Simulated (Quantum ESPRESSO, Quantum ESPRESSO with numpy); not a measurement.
# BN: band edges against volume, part 2 of 4

How do the gap and the masses of BN follow its volume? The cell was relaxed beforehand at this level; its volume lies 13.3 % over that of the starting entry.

Quantum ESPRESSO 7.5; DFT PBEsol, scalar-relativistic, plane waves, GBRV ultrasoft pseudopotentials.

So far, gap (eV): step 4 (band edges, V/V0 = 1) 3.59; step 6 (cell volume -2.0 %) 3.49; step 8 (cell volume +2.0 %) 3.69.

**9. Cell, V/V0 = 1.04**

The cell differs from the one that the last finished run ended in (a 2.504 → 2.538 Å, b 2.504 → 2.538 Å, c 3.726 → 3.709 Å).

relax.in reads:

```
&CONTROL
  calculation   = 'vc-relax'
  prefix        = 'x'
  outdir        = './tmp'
  pseudo_dir    = './pseudo'
  tprnfor       = .true.
  tstress       = .true.
  forc_conv_thr = 1.5d-04
  etot_conv_thr = 1.0d-06
  nstep         = 40
/
&SYSTEM
  ibrav       = 0
  nat         = 2
  ntyp        = 2
  ecutwfc     = 45.0
  ecutrho     = 270.0
  occupations = 'smearing'
  smearing    = 'gaussian'
  degauss     = 0.001
/
&ELECTRONS
  conv_thr         = 1.0d-10
  mixing_beta      = 0.7
  electron_maxstep = 100
/
&IONS
/
&CELL
  press_conv_thr = 0.1
  cell_dofree    = 'shape'
/
ATOMIC_SPECIES
 B      10.8100  B.upf
 N      14.0070  N.upf
CELL_PARAMETERS angstrom
     2.537661164   -0.003173867   -0.002727085
    -1.264157151    2.200373300    0.002393626
    -0.639888427   -1.096253035    3.484507043
ATOMIC_POSITIONS crystal
 B      0.990817447   0.991210037  -0.006588145
 N      0.657333182   0.324675592   0.993393145
K_POINTS automatic
 8 8 8 0 0 0
```

Started as:

```sh
> OMP_NUM_THREADS=1 mpirun -n 4 pw.x -nk 4 -in relax.in > relax.out
```

What it wrote:

```text
[banner, memory and clock lines left out]
Program PWSCF v.7.5

     G-vector sticks info

     bravais-lattice index     =            0
     lattice parameter (alat)  =       4.7955  a.u.
     unit-cell volume          =     131.2002 (a.u.)^3
     number of atoms/cell      =            2
     number of atomic types    =            2
     number of electrons       =         8.00
     number of Kohn-Sham states=            8
[...]
atom    2 type  2   force =    -0.00006468    0.00005240   -0.00000063

     Total force =     0.000118     Total SCF correction =     0.000000

     Computing stress (Cartesian axis) and pressure

          total   stress  (Ry/bohr**3)                   (kbar)     P=       -0.18
[...]
-0.00000066  -0.00000094   0.00000014           -0.10       -0.14        0.02
  -0.00000024   0.00000014  -0.00000278           -0.04        0.02       -0.41

     XML data file, charge density, pseudopotentials, collected wavefunctions
[key lines of the parts left out:]
!    total energy              =     -26.64382544 Ry
the Fermi energy is     4.1561 ev
convergence has been achieved in  11 iterations
```

Run time: 21 s. Hardware: 4 MPI ranks of Arm Neoverse V2, shared host; peak memory 0.1 GiB; 82 s of CPU time.

The steps of the relaxation:

```tsv
step	energy less that of the first step (eV)	largest force (eV/Å)	volume (Å³)
1	0.0000	0.0013	19.44
2	-0.0167	0.0015	19.44
3	-0.0208	0.0022	19.44
4	-0.0208	0.0021	19.44
5	-0.0207	0.0021	19.44
```

```tsv
cell as run	before	after	change
a (Å)	2.538	2.505	-1.3 %
b (Å)	2.538	2.505	-1.3 %
c (Å)	3.709	3.790	+2.2 %
α (°)	99.76	99.41	-0.3 %
β (°)	99.97	99.63	-0.3 %
γ (°)	119.95	119.97	+0.0 %
volume (Å³/atom)	9.72	9.72	-0.0 %
```

Final coordinates:

```
CELL_PARAMETERS angstrom
2.50489 -0.00347 -0.00275
-1.24813 2.17180 0.00243
-0.63142 -1.08186 3.57681
ATOMIC_POSITIONS crystal
B 0.99079 0.99124 0.99341
N 0.65736 0.32465 0.99340
```

The pressure is -0.02 GPa.

The cell shrank by 0.0 % in volume.

**10. Band edges, V/V0 = 1.04**

bands.in reads:

```
&CONTROL
  verbosity = 'high'
  calculation   = 'bands'
  prefix        = 'x'
  outdir        = './tmp'
  pseudo_dir    = './pseudo'
/
&SYSTEM
  nbnd = 12
  ibrav       = 0
  nat         = 2
  ntyp        = 2
  ecutwfc     = 45.0
  ecutrho     = 270.0
  occupations = 'smearing'
  smearing    = 'gaussian'
  degauss     = 0.001
/
&ELECTRONS
  diago_full_acc = .true.
  diago_thr_init = 1.0d-9
  conv_thr         = 1.0d-10
  mixing_beta      = 0.7
  electron_maxstep = 100
/
ATOMIC_SPECIES
 B      10.8100  B.upf
 N      14.0070  N.upf
CELL_PARAMETERS angstrom
     2.504892032   -0.003472568   -0.002754231
    -1.248127662    2.171800826    0.002425598
    -0.631415365   -1.081862586    3.576806642
ATOMIC_POSITIONS crystal
 B      0.990788775   0.991237527  -0.006593662
 N      0.657361854   0.324648102   0.993398662
K_POINTS crystal
 106
   0.500000000  0.500000000  0.500000000 1
   0.515946638  0.492054173  0.495980285 1
   0.499977893  0.513826113  0.493112649 1
   0.499982466  0.500015442  0.522770658 1
   0.511260344  0.504157990  0.492287540 1
   0.511291608  0.484604913  0.502027725 1
   0.511263577  0.494392371  0.513258919 1
   0.511288374  0.494370532  0.481056345 1
      [... 98 more points cut here ...]
```

Started as:

```sh
> OMP_NUM_THREADS=1 mpirun -n 4 pw.x -nk 4 -in bands.in > bands.out
```

What it wrote:

```text
[banner, memory and clock lines left out]
Program PWSCF v.7.5

     Atomic positions and unit cell read from directory:
     ./tmp/x.save/
     Atomic positions from file used, from input discarded

     G-vector sticks info

     bravais-lattice index     =            0
     lattice parameter (alat)  =       4.7955  a.u.
     unit-cell volume          =     131.2002 (a.u.)^3
     number of atoms/cell      =            2
     number of atomic types    =            2
     number of electrons       =         8.00
     number of Kohn-Sham states=           12
[...]
22.7614  25.5417  27.4974  29.1854

          k = 0.5085 0.8918 0.7094 (   673 PWs)   bands (ev):

   -10.5476  -4.9062  -0.2545   2.5795   7.8292  13.8249  18.1326  22.0918
    22.7546  25.5471  27.5069  29.1717

          k = 0.5085 0.8757 0.7255 (   678 PWs)   bands (ev):

   -10.5471  -4.9136  -0.2440   2.5857   7.8277  13.8069  18.1343  21.9481
    22.8892  25.5670  27.5019  29.1378

     [... levels at further points cut ...]
          k =-0.3395-0.6357-0.3733 (   663 PWs)   bands (ev):

   -10.0811  -4.1844  -3.0006   4.0140   8.9514  16.1732  17.3712  17.8069
    20.7864  23.0342  26.0024  27.4790

     XML data file, pseudopotentials, collected wavefunctions
```

The job ended after 2.5 s (4 MPI ranks; peak memory 0.1 GiB; 9.7 s of CPU time).

Principal masses from central differences at 0.008 and 0.03 1/Å; none where several bands meet, where no mass tensor could be fitted or where the gap at the point is too small for a parabola; 0.04 and 0.08 1/Å away from Γ, extrapolated to zero step, since the plane-wave count jumps with k. Band extrema:

```tsv
band	point	k1	k2	k3	valleys in the zone	degeneracy	E - E_VBM (eV)	direct gap there (eV)	m1 (m_e)	m2 (m_e)	m3 (m_e)	DOS mass of one valley (m_e)	conductivity mass (m_e)	non-parabolicity (1/eV)
conduction	Y_2	0.5	0.5	0.5	1	1	3.778	5.239	0.226	0.876	2.72	0.814	0.506	-
valence	(-0.35,0.65,-0.15)	-0.3523	-0.3523	-0.1477	2	1	0	4.869	0.655	0.708	3.29	1.15	0.925	-
```

The gap is 3.778 eV, +185 meV against the first member of the series.

**11. Cell, V/V0 = 0.94**

The cell differs from the one that the last finished run ended in (a 2.505 → 2.454 Å, b 2.505 → 2.454 Å, c 3.790 → 3.586 Å, α 99.4 → 99.8°, β 99.6 → 100.0°).

Edit relax.in of step 9 so:

```diff
@@ -36,5 +36,5 @@
 CELL_PARAMETERS angstrom
-     2.537661164   -0.003173867   -0.002727085
-    -1.264157151    2.200373300    0.002393626
-    -0.639888427   -1.096253035    3.484507043
+     2.453570105   -0.003068693   -0.002636717
+    -1.222266486    2.127459027    0.002314308
+    -0.618684298   -1.059926247    3.369040135
 ATOMIC_POSITIONS crystal
```

Started as:

```sh
> OMP_NUM_THREADS=1 mpirun -n 4 pw.x -nk 4 -in relax.in > relax.out
```

What it wrote:

```text
[banner, memory and clock lines left out]
Program PWSCF v.7.5

     G-vector sticks info

     bravais-lattice index     =            0
     lattice parameter (alat)  =       4.6366  a.u.
     unit-cell volume          =     118.5848 (a.u.)^3
     number of atoms/cell      =            2
     number of atomic types    =            2
     number of electrons       =         8.00
     number of Kohn-Sham states=            8
[...]
atom    2 type  2   force =    -0.00003178    0.00001577   -0.00000180

     Total force =     0.000050     Total SCF correction =     0.000000

     Computing stress (Cartesian axis) and pressure

          total   stress  (Ry/bohr**3)                   (kbar)     P=       18.14
[...]
-0.00000045   0.00012169   0.00000038           -0.07       17.90        0.06
  -0.00000063   0.00000038   0.00012603           -0.09        0.06       18.54

     XML data file, charge density, pseudopotentials, collected wavefunctions
[key lines of the parts left out:]
!    total energy              =     -26.64318028 Ry
the Fermi energy is     5.6864 ev
convergence has been achieved in  11 iterations
```

The job ended after 16 s (4 MPI ranks; peak memory 0.1 GiB; 65 s of CPU time).

The pressure is 1.81 GPa.

**12. Band edges, V/V0 = 0.94**

bands.in reads:

```
&CONTROL
  verbosity = 'high'
  calculation   = 'bands'
  prefix        = 'x'
  outdir        = './tmp'
  pseudo_dir    = './pseudo'
/
&SYSTEM
  nbnd = 12
  ibrav       = 0
  nat         = 2
  ntyp        = 2
  ecutwfc     = 45.0
  ecutrho     = 270.0
  occupations = 'smearing'
  smearing    = 'gaussian'
  degauss     = 0.001
/
&ELECTRONS
  diago_full_acc = .true.
  diago_thr_init = 1.0d-9
  conv_thr         = 1.0d-10
  mixing_beta      = 0.7
  electron_maxstep = 100
/
ATOMIC_SPECIES
 B      10.8100  B.upf
 N      14.0070  N.upf
CELL_PARAMETERS angstrom
     2.500197757   -0.002279021   -0.002816883
    -1.244758607    2.168309573    0.002492729
    -0.631194415   -1.080501682    3.243294708
ATOMIC_POSITIONS crystal
 B      0.990867620   0.991162768  -0.006586130
 N      0.657283010   0.324722861   0.993391130
K_POINTS crystal
 106
   0.500000000  0.500000000  0.500000000 1
   0.515916753  0.492075621  0.495981692 1
   0.499985491  0.513803887  0.493121313 1
   0.499982067  0.500015869  0.520647455 1
   0.511244585  0.504157440  0.492294660 1
   0.511265103  0.484635795  0.502022593 1
   0.511242164  0.494407839  0.511758583 1
   0.511267525  0.494385396  0.482558671 1
      [... 98 more points cut here ...]
```

Started as:

```sh
> OMP_NUM_THREADS=1 mpirun -n 4 pw.x -nk 4 -in bands.in > bands.out
```

What it wrote:

```text
[banner, memory and clock lines left out]
Program PWSCF v.7.5

     Atomic positions and unit cell read from directory:
     ./tmp/x.save/
     Atomic positions from file used, from input discarded

     G-vector sticks info

     bravais-lattice index     =            0
     lattice parameter (alat)  =       4.6366  a.u.
     unit-cell volume          =     118.5848 (a.u.)^3
     number of atoms/cell      =            2
     number of atomic types    =            2
     number of electrons       =         8.00
     number of Kohn-Sham states=           12
[...]
26.0517  26.6178  31.1462  31.3524

          k = 0.4923 0.8631 0.7564 (   614 PWs)   bands (ev):

    -9.4637  -3.8026   0.7362   3.2997   8.4880  14.8206  19.9093  24.2412
    26.0466  26.6271  31.1520  31.3564

          k = 0.4923 0.8475 0.7720 (   612 PWs)   bands (ev):

    -9.4636  -3.8105   0.7470   3.3076   8.4871  14.8041  19.9112  24.1933
    26.0870  26.6408  31.1444  31.2536

     [... levels at further points cut ...]
          k =-0.3431-0.6402-0.3962 (   609 PWs)   bands (ev):

    -9.1570  -3.3631  -1.6782   5.1889  10.3421  17.1004  18.5512  19.3369
    21.6455  24.9693  28.4640  31.4046

     XML data file, pseudopotentials, collected wavefunctions
```

The job ended after 2.5 s (4 MPI ranks; peak memory 0.1 GiB; 9.6 s of CPU time).

Principal masses from central differences at 0.008 and 0.03 1/Å; none where several bands meet, where no mass tensor could be fitted or where the gap at the point is too small for a parabola; 0.04 and 0.08 1/Å away from Γ, extrapolated to zero step, since the plane-wave count jumps with k. Band extrema:

```tsv
band	point	k1	k2	k3	valleys in the zone	degeneracy	E - E_VBM (eV)	direct gap there (eV)	m1 (m_e)	m2 (m_e)	m3 (m_e)	DOS mass of one valley (m_e)	conductivity mass (m_e)	non-parabolicity (1/eV)
conduction	Y_2	0.5	0.5	0.5	1	1	3.26	5.177	0.212	0.736	2.3	0.711	0.461	-
valence	(0.63,-0.37,-0.13)	-0.367	-0.367	-0.133	2	1	0	5.073	0.66	0.813	1.78	0.985	0.907	-
```

The gap is 3.260 eV, -334 meV against the first member of the series.

**13. Cell, V/V0 = 1.06**

The cell differs from the one that the last finished run ended in (a 2.500 → 2.554 Å, b 2.500 → 2.554 Å, c 3.476 → 3.732 Å, α 100.3 → 99.8°, β 100.5 → 100.0°).

Edit relax.in of step 11 so:

```diff
@@ -36,5 +36,5 @@
 CELL_PARAMETERS angstrom
-     2.453570105   -0.003068693   -0.002636717
-    -1.222266486    2.127459027    0.002314308
-    -0.618684298   -1.059926247    3.369040135
+     2.553825047   -0.003194083   -0.002744456
+    -1.272209324    2.214388795    0.002408873
+    -0.643964259   -1.103235727    3.506701954
 ATOMIC_POSITIONS crystal
```

Started as:

```sh
> OMP_NUM_THREADS=1 mpirun -n 4 pw.x -nk 4 -in relax.in > relax.out
```

What it wrote:

```text
[banner, memory and clock lines left out]
Program PWSCF v.7.5

     G-vector sticks info

     bravais-lattice index     =            0
     lattice parameter (alat)  =       4.8260  a.u.
     unit-cell volume          =     133.7233 (a.u.)^3
     number of atoms/cell      =            2
     number of atomic types    =            2
     number of electrons       =         8.00
     number of Kohn-Sham states=            8
[...]
atom    2 type  2   force =     0.00007131   -0.00005292   -0.00000043

     Total force =     0.000126     Total SCF correction =     0.000000

     Computing stress (Cartesian axis) and pressure

          total   stress  (Ry/bohr**3)                   (kbar)     P=       -1.35
[...]
0.00000068  -0.00000759   0.00000012            0.10       -1.12        0.02
  -0.00000020   0.00000012  -0.00001135           -0.03        0.02       -1.67

     XML data file, charge density, pseudopotentials, collected wavefunctions
[key lines of the parts left out:]
!    total energy              =     -26.64381867 Ry
the Fermi energy is     3.8746 ev
convergence has been achieved in  11 iterations
```

Run time: 23 s. Hardware: 4 MPI ranks; peak memory 0.1 GiB; 92 s of CPU time.

The pressure is -0.14 GPa.

**14. Band edges, V/V0 = 1.06**

bands.in reads:

```
&CONTROL
  verbosity = 'high'
  calculation   = 'bands'
  prefix        = 'x'
  outdir        = './tmp'
  pseudo_dir    = './pseudo'
/
&SYSTEM
  nbnd = 12
  ibrav       = 0
  nat         = 2
  ntyp        = 2
  ecutwfc     = 45.0
  ecutrho     = 270.0
  occupations = 'smearing'
  smearing    = 'gaussian'
  degauss     = 0.001
/
&ELECTRONS
  diago_full_acc = .true.
  diago_thr_init = 1.0d-9
  conv_thr         = 1.0d-10
  mixing_beta      = 0.7
  electron_maxstep = 100
/
ATOMIC_SPECIES
 B      10.8100  B.upf
 N      14.0070  N.upf
CELL_PARAMETERS angstrom
     2.505272392   -0.003649122   -0.002763357
    -1.248469946    2.172028593    0.002435480
    -0.631375160   -1.081911014    3.644799830
ATOMIC_POSITIONS crystal
 B      0.990788896   0.991233506  -0.006592701
 N      0.657361733   0.324652123   0.993397701
K_POINTS crystal
 106
   0.500000000  0.500000000  0.500000000 1
   0.515949059  0.492051993  0.495980541 1
   0.499976769  0.513827563  0.493112341 1
   0.499982408  0.500015505  0.523203516 1
   0.511261261  0.504157475  0.492287503 1
   0.511294115  0.484602347  0.502028124 1
   0.511265249  0.494390874  0.513565177 1
   0.511290128  0.494368947  0.480750449 1
      [... 98 more points cut here ...]
```

Started as:

```sh
> OMP_NUM_THREADS=1 mpirun -n 4 pw.x -nk 4 -in bands.in > bands.out
```

What it wrote:

```text
[banner, memory and clock lines left out]
Program PWSCF v.7.5

     Atomic positions and unit cell read from directory:
     ./tmp/x.save/
     Atomic positions from file used, from input discarded

     G-vector sticks info

     bravais-lattice index     =            0
     lattice parameter (alat)  =       4.8260  a.u.
     unit-cell volume          =     133.7233 (a.u.)^3
     number of atoms/cell      =            2
     number of atomic types    =            2
     number of electrons       =         8.00
     number of Kohn-Sham states=           12
[...]
22.2222  25.3611  26.7913  28.8276

          k = 0.5117 0.8975 0.7006 (   682 PWs)   bands (ev):

   -10.7379  -5.0998  -0.4335   2.4415   7.7109  13.6456  17.8368  21.6983
    22.2148  25.3650  26.8016  28.8085

          k = 0.5117 0.8813 0.7168 (   682 PWs)   bands (ev):

   -10.7372  -5.1071  -0.4230   2.4474   7.7093  13.6274  17.8385  21.5261
    22.3781  25.3873  26.7951  28.7880

     [... levels at further points cut ...]
          k =-0.3394-0.6359-0.3690 (   679 PWs)   bands (ev):

   -10.2527  -4.3442  -3.2170   3.8127   8.7217  16.0202  17.1106  17.6179
    20.6253  22.7147  25.5933  26.8041

     XML data file, pseudopotentials, collected wavefunctions
```

Wall time 2.5 s (4 MPI ranks); peak memory 0.1 GiB.

Principal masses from central differences at 0.008 and 0.03 1/Å; none where several bands meet, where no mass tensor could be fitted or where the gap at the point is too small for a parabola; 0.04 and 0.08 1/Å away from Γ, extrapolated to zero step, since the plane-wave count jumps with k. Band extrema:

```tsv
band	point	k1	k2	k3	valleys in the zone	degeneracy	E - E_VBM (eV)	direct gap there (eV)	m1 (m_e)	m2 (m_e)	m3 (m_e)	DOS mass of one valley (m_e)	conductivity mass (m_e)	non-parabolicity (1/eV)
conduction	Y_2	0.5	0.5	0.5	1	1	3.862	5.259	0.229	0.909	2.81	0.837	0.516	-
valence	(0.65,-0.35,-0.15)	-0.3501	-0.3501	-0.1499	2	1	0	4.842	0.654	0.696	3.77	1.2	0.929	-
```

The gap is 3.862 eV, +268 meV against the first member of the series.

**15. The series**

This step: DFT PBEsol, scalar-relativistic, plane waves, GBRV ultrasoft pseudopotentials (Quantum ESPRESSO with numpy post-processing).

Volume imposed, shape and ions relaxed. Series, by row:

```tsv
V/V0	strain of the first free axis	strain of the second free axis	pressure (GPa)	volume (Å³/atom)	gap (eV)	VBM	CBM	electron conductivity mass (m_e)	hole conductivity mass (m_e)
0.94	-	-	1.81	8.786	3.26	(0.63,-0.37,-0.13)	Y_2	0.461	0.907
0.98	-	-	0.75	9.16	3.49	(-0.36,0.64,-0.14)	Y_2	0.479	0.915
1	-	-	0.41	9.347	3.593	(-0.64,0.36,0.14)	Y_2	0.488	0.919
1.02	-	-	0.16	9.534	3.689	(-0.35,0.65,-0.15)	Y_2	0.497	0.922
1.04	-	-	-0.02	9.721	3.778	(-0.35,0.65,-0.15)	Y_2	0.506	0.925
1.06	-	-	-0.14	9.908	3.862	(0.65,-0.35,-0.15)	Y_2	0.516	0.929
```

(Continued in part 3 of 4.)

[Launcher and loader lines and one remark on files are left out of these logs.]

[Logs are printed without paths, hosts, clocks, repeated set-up lines and the standing remarks that a program may print on its own settings, such as how far it seeks lower states.]

[Hosts, paths, dates, database ids (printed as entryN), source tags and the programs' standing remarks are cut or masked in the printed files.]
